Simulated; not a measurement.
# Monolayer GaS, strain -1 %: surface electronic structure, part 3 of 3

Aim: the bands that angle-resolved photoemission would see on monolayer GaS, strain -1 %, and the vacuum level.

DFT, PBEsol, plane-wave PAW, scalar-relativistic; PAW set soft_1.

So far, gap on the k-mesh (eV): step 2 (the crystal that the slab is cut from) 1.46.

## Step 4: Layer-resolved bands, DOS and potential (continued)

Shapes are the site's partial DOS without matrix elements, which overweights lines from ligand s bands. Intensity against emission energy less the core level's binding energy, zero at the valence-band maximum; read off at these points; 7 of 10 lines; values in % of the unpolarised maximum:

```csv
emission energy less the core level's binding energy (eV),S K-beta,"S K-beta, E along x","S K-beta, E along y","S K-beta, E along z","S L2,3",Ga K-beta valence,"Ga K-beta valence, E along x"
-16.00,0.374,0.364,0.364,0.394,1.72,7.03,7.51
-15.50,0.494,0.465,0.465,0.552,3.01,9.41,10.1
-15.00,0.770,0.681,0.681,0.946,8.04,12.9,14.0
-14.50,1.35,1.20,1.20,1.67,26.0,17.3,18.6
-14.00,1.74,1.72,1.72,1.80,24.3,21.6,23.0
-13.50,1.46,1.50,1.50,1.39,20.8,26.7,28.2
-13.00,1.38,1.44,1.44,1.25,37.5,33.5,35.9
-12.50,1.51,1.64,1.64,1.24,56.6,40.5,45.0
-12.00,1.54,1.70,1.70,1.23,84.8,44.0,51.2
-11.50,1.33,1.44,1.44,1.10,92.7,40.8,48.8
-11.00,1.06,1.15,1.15,0.891,32.6,31.9,38.1
-10.50,0.998,1.09,1.09,0.810,8.40,23.0,26.7
-10.00,1.08,1.20,1.20,0.845,3.86,17.2,19.1
-9.50,1.27,1.44,1.44,0.941,2.33,14.2,14.7
-9.00,1.58,1.82,1.82,1.09,1.61,13.1,12.6
-8.50,2.10,2.49,2.49,1.32,1.23,13.4,11.9
-8.00,3.09,3.81,3.81,1.66,1.05,15.2,12.5
-7.50,5.55,7.19,7.19,2.29,1.11,19.1,14.5
-7.00,12.0,16.2,16.2,3.70,2.41,25.7,17.8
-6.50,20.1,26.4,26.4,7.34,7.53,34.7,21.8
-6.00,25.9,32.8,32.8,12.2,15.8,42.3,25.4
-5.86,26.3,33.3,33.3,12.3,15.3,43.5,26.4
-5.50,23.2,29.8,29.8,10.1,8.02,44.5,29.1
-5.00,18.5,23.3,23.3,8.92,4.31,45.7,35.2
-4.50,20.4,24.0,24.0,13.0,4.30,53.1,46.9
-4.00,31.9,34.4,34.4,27.1,4.88,68.5,64.5
-3.50,52.5,50.7,50.7,56.2,8.96,86.1,82.5
-3.00,62.3,59.3,59.3,68.3,5.45,96.5,94.3
-2.50,81.6,73.2,73.2,98.4,4.48,99.9,99.4
-2.06,99.6,84.8,84.8,129,5.43,98.8,96.4
-2.00,99.7,84.7,84.7,130,5.44,98.3,95.2
-1.50,82.3,75.3,75.3,96.3,3.33,92.4,79.8
-1.00,58.8,57.2,57.2,62.0,2.08,82.0,59.2
-0.50,41.1,29.7,29.7,63.8,1.30,66.6,40.5
0.00,29.7,13.4,13.4,62.2,0.596,49.1,26.9
0.50,12.9,6.53,6.53,25.6,0.176,33.4,18.4
1.00,5.85,3.86,3.86,9.84,0.130,22.3,13.2
```

Table of broadened DOS, unweighted empty DOS by E, zero at the valence-band maximum; read off at these points:

```csv
E (eV),"broadened DOS, unweighted empty DOS (states/eV/cell)"
-0.96,0
-0.66,0
-0.36,0
-0.06,0
0.04,0
0.34,0
0.64,0
0.94,0
1.24,0
1.54,2.7e-5
1.84,0.00315
2.14,0.0805
2.54,0.918
2.84,1.95
3.14,2.32
3.44,2.14
3.74,2.59
3.84,2.67
4.04,2.22
4.34,1.02
4.74,1.95
5.04,3.19
5.34,3.22
5.64,4.24
```

Recipe: projected DOS times atomic cross section and asymmetry factor (unpolarised light, 54.7° from the beam), occupied states only, Fermi edge at 300 K, a Lorentzian width of 0.1 eV growing by 0.03 eV per eV of binding energy, and a resolution of 0.35 eV. Each atom is damped by exp[−depth/(λ cos θ)], θ = 30° from the normal, λ from the universal curve. Curves are cut 10 eV under the photon energy, above any shell that the free atom's threshold puts out of reach, or at the lower edge of the window: 10.5 eV at 21.2 eV, 16.3 eV at 60 eV, 16.3 eV at 1486.7 eV and 16.3 eV at 5950 eV. Matrix elements of the solid and inelastic losses aren't modelled, nor non-dipole terms, which matter above 3 keV.

Share of each shell in the spectrum's area (%), by photon energy:

| shell | 21.2 eV | 60 eV | 1486.7 eV | 5950 eV |
| --- | --- | --- | --- | --- |
| S 3s | 0.0 | 4.0 | 8.6 | 29.1 |
| S 3p | 90.9 | 10.3 | 6.2 | 6.0 |
| Ga 4s | 0.2 | 0.7 | 3.4 | 19.4 |
| Ga 4p | 8.9 | 0.3 | 2.1 | 4.7 |
| Ga 3d | 0.0 | 84.7 | 79.7 | 40.7 |

Cross sections used, in Mb an electron:

| shell | 21.2 eV | 60 eV | 1486.7 eV | 5950 eV |
| --- | --- | --- | --- | --- |
| S 3s | - | 0.19 | 9.8e-4 | 3.4e-5 |
| S 3p | 1.1 | 0.18 | 2.5e-4 | 2.5e-6 |
| Ga 4s | 0.0091 | 0.060 | 5.8e-4 | 3.3e-5 |
| Ga 4p | 0.35 | 0.013 | 2.1e-4 | 5.0e-6 |
| Ga 3d | - | 0.76 | 0.0015 | 7.6e-6 |

Regions along c: top from 11.0 to 16.1 Å, middle from 8.7 to 11.0 Å. The top region's edge passes close to a layer, so the weights are only a guide.

States with weight above 0.08 nearest the zero at K of the zone, within the window kept, -6.7 to 5.6 eV (levels that the program groups as degenerate share a row):

| E (eV) | weight, total | weight, top | weight, middle |
| --- | --- | --- | --- |
| -6.67 | 1.00 | 0.35 | 0.30 |
| -5.80 | 1.00 | 0.46 | 0.09 |
| -4.29 | 1.00 | 0.42 | 0.17 |
| -3.87 | 1.00 | 0.46 | 0.09 |
| -2.24 | 1.00 | 0.38 | 0.24 |
| -1.58 | 1.00 | 0.44 | 0.12 |
| -1.38 | 1.00 | 0.21 | 0.57 |
| 2.65 | 1.00 | 0.22 | 0.57 |
| 4.04 | 1.00 | 0.34 | 0.31 |
| 5.01 | 1.00 | 0.20 | 0.59 |

States with weight above 0.08 nearest the zero at Γ of the zone, within the window kept, -6.7 to 5.6 eV (levels that the program groups as degenerate share a row):

| E (eV) | weight, total | weight, top | weight, middle |
| --- | --- | --- | --- |
| -6.14 | 1.00 | 0.20 | 0.59 |
| -3.36 | 1.00 | 0.41 | 0.18 |
| -0.76 | 2.00 | 0.94 | 0.11 |
| -0.66 | 2.00 | 0.96 | 0.08 |
| -0.12 | 1.00 | 0.36 | 0.27 |
| 2.78 | 1.00 | 0.43 | 0.14 |
| 3.76 | 1.00 | 0.45 | 0.11 |
| 5.45 | 2.00 | 0.64 | 0.72 |

States with weight above 0.08 nearest the zero at M of the zone, within the window kept, -6.7 to 5.6 eV (levels that the program groups as degenerate share a row):

| E (eV) | weight, total | weight, top | weight, middle |
| --- | --- | --- | --- |
| -6.10 | 1.00 | 0.45 | 0.09 |
| -3.13 | 1.00 | 0.31 | 0.39 |
| -2.13 | 1.00 | 0.45 | 0.10 |
| -1.90 | 1.00 | 0.47 | 0.06 |
| -1.86 | 1.00 | 0.43 | 0.13 |
| -1.25 | 1.00 | 0.27 | 0.46 |
| 2.49 | 1.00 | 0.31 | 0.39 |
| 2.86 | 1.00 | 0.41 | 0.18 |
| 4.55 | 1.00 | 0.37 | 0.26 |
| 4.81 | 1.00 | 0.36 | 0.28 |

The largest force component on a free atom is 0.075 eV/Å. The relaxation held a dispersion term that this run leaves out, so the two needn't agree; the term doesn't enter the levels.

## Step 5: Summary of results

```yaml
ionisation_potential: 6.28 eV
electron_affinity_kohn_sham: 3.79 eV
```

The valence top of monolayer GaS, strain -1 % lies 6.28 eV below the vacuum and the lowest empty level 3.79 eV. The gap on the path is indirect, from a point between K and Γ to M. The scalar-relativistic gap is 1.03 eV wider than in the crystal as given, the usual direction, since the bands that disperse along the stacking narrow in few sheets; relaxation of the sheet may add to it. At 21.2 eV the valence spectrum has its highest listed peaks within 10.1 eV at 0.1 eV (S 3p), 1.9 eV (S 3p), 3.4 eV (S 3p) and 5.9 eV (S 3p). At 1486.7 eV the valence spectrum has its highest listed peaks within 13 eV at 2.0 eV (S 3p), 3.4 eV (mixed, S 3p leading), 5.9 eV (mixed, Ga 4s leading) and 11.7 eV (S 3s), and the deeper Ga 3d line at 14.0 eV is higher still (without the spin–orbit splitting that a measurement shows). The shell named is the one with most of the intensity, cross sections included, not always the one with most states there. In the main run, from 1486.7 eV towards hard X-rays the S 3s share grows by 21 points, as its cross section falls more slowly with photon energy than those of the shells it gains on. The strain counts from the parent's lattice, not from this functional's own. Semilocal functionals put filled localised shells such as Ga 3d too near the top of the filled states. The affinity uses the Kohn–Sham gap, which is too small, so the true affinity is lower and the true ionisation potential usually higher.

Wall times of the underlying runs (GaS, cutoff 420 eV), all on 4 threads of Arm Neoverse V2, shared host:

| run | level | atoms | k-mesh | dense mesh | wall time |
| --- | --- | --- | --- | --- | --- |
| SCF and DOS | PBEsol | 8 | 12×12×2 | 12×12×4 | 12 s |
| relaxation of atoms | PBEsol+D3(BJ) | 4 | 6×6×1 | – | 2.8 s |
| SCF, states at listed k-points and DOS | PBEsol | 4 | 12×12×1 | – | 9.6 s |

[Logs are printed without paths, hosts, clocks, repeated set-up lines and the standing remarks that a program may print on its own settings, such as how far it seeks lower states.]

[Hosts, paths, dates, database ids (printed as entryN), source tags and the programs' standing remarks are cut or masked in the printed files.]

[Maps of the electrostatic potential energy from the program leave out the sawtooth potential of an applied field or a dipole correction, so their vacuum need not be flat; work functions include it.]
